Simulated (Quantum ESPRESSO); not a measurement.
## ErS: energy over the lowest, ferro + against volume, fitted and tested on a withheld row

System: ErS, 1 Er and 1 S in the cell, space group Fm-3m. From the study “ErS: orders under volume”.

Method: PBE; plane waves with SSSP 1.3 efficiency PBE potentials (Quantum ESPRESSO 7.5). Settings shared by all rows: cutoff 680.28 eV, fermi-dirac occupations, smearing width 0.05 eV. Known weakness: open f shell state may not be lowest. Dashes mark runs that did not finish or were not started for lack of time. Open 4f shells have many stationary orbital fillings, so the state need not be the lowest, and spin-only moments miss the orbital part. Without a U the 4f states are treated as itinerant, which they seldom are.

Results; the value marked ? is withheld:

| volume (factor) | energy over the lowest, ferro + (meV an atom) |
| --- | --- |
| 0.94 | ? |
| 0.97 | 44.93 |
| 1 | 19.96 |
| 1.03 | 5.50 |
| 1.06 | 0.00 |
| 1.1 | 4.46 |

**Question.** Choose a law, fit it, and give the withheld energy over the lowest, ferro + (volume = 0.94 factor).

**Law.** Energy against volume follows the Birch–Murnaghan form, which is a polynomial in the Eulerian strain: second order (which fixes B′ at 4), a parabola in t = (V/1.03)^(−2/3) − 1. In symbols, E = c0 + c1 t + c2 t², with energy over the lowest, ferro + in meV an atom.

**Fit.** Least squares on 5 rows gives c0 = 5.4969, c1 = 506.023 and c2 = 11248.2.

| volume (factor) | t | computed | fit | computed − fit |
| --- | --- | --- | --- | --- |
| 0.97 | 0.040823 | 44.93 | 44.900 | 0.030 |
| 1 | 0.019901 | 19.96 | 20.022 | -0.062 |
| 1.03 | 0 | 5.50 | 5.497 | 0.003 |
| 1.06 | -0.018958 | 0.00 | -0.054 | 0.054 |
| 1.1 | -0.042887 | 4.46 | 4.484 | -0.024 |

The slope vanishes at t = -0.02249, so the minimum lies at V = 1.03 × (1 + t)^(−3/2) = 1.066. That is the minimum of this magnetic state alone.

**Prediction.** At volume = 0.94 factor, t = 0.062852, so the law predicts 81.737 meV an atom. The computed value is 82.14 meV an atom, 0.403 above the prediction. The row lies beyond the fitted rows, so this is an extrapolation. The miss is 9.9 times the rms residual of the fit, 0.041.

Measured cost of this study's runs, whether or not they are used above (Quantum ESPRESSO, ErS, cutoff 680.3 eV), all on 2 MPI ranks of Arm Neoverse V2, shared host:

| run | level | atoms | k-mesh | runs | wall time |
| --- | --- | --- | --- | --- | --- |
| whole script | PBE, spin-polarised | 2 | 8×8×8 | 6 | 55 to 69 s each |
| whole script (stopped at its time limit) | PBE, spin-polarised | 4 | 8×8×4 | 6 | 2.4 to 10 min each |
| whole script | PBE | 2 | 8×8×8 | 5 | 26 to 33 s each |

[Hosts, paths, dates, database ids (printed as entryN), source tags and the programs' standing remarks are cut or masked in the printed files.]

[Where a cell is said to come from a database of computed structures, the database is the Materials Project.]
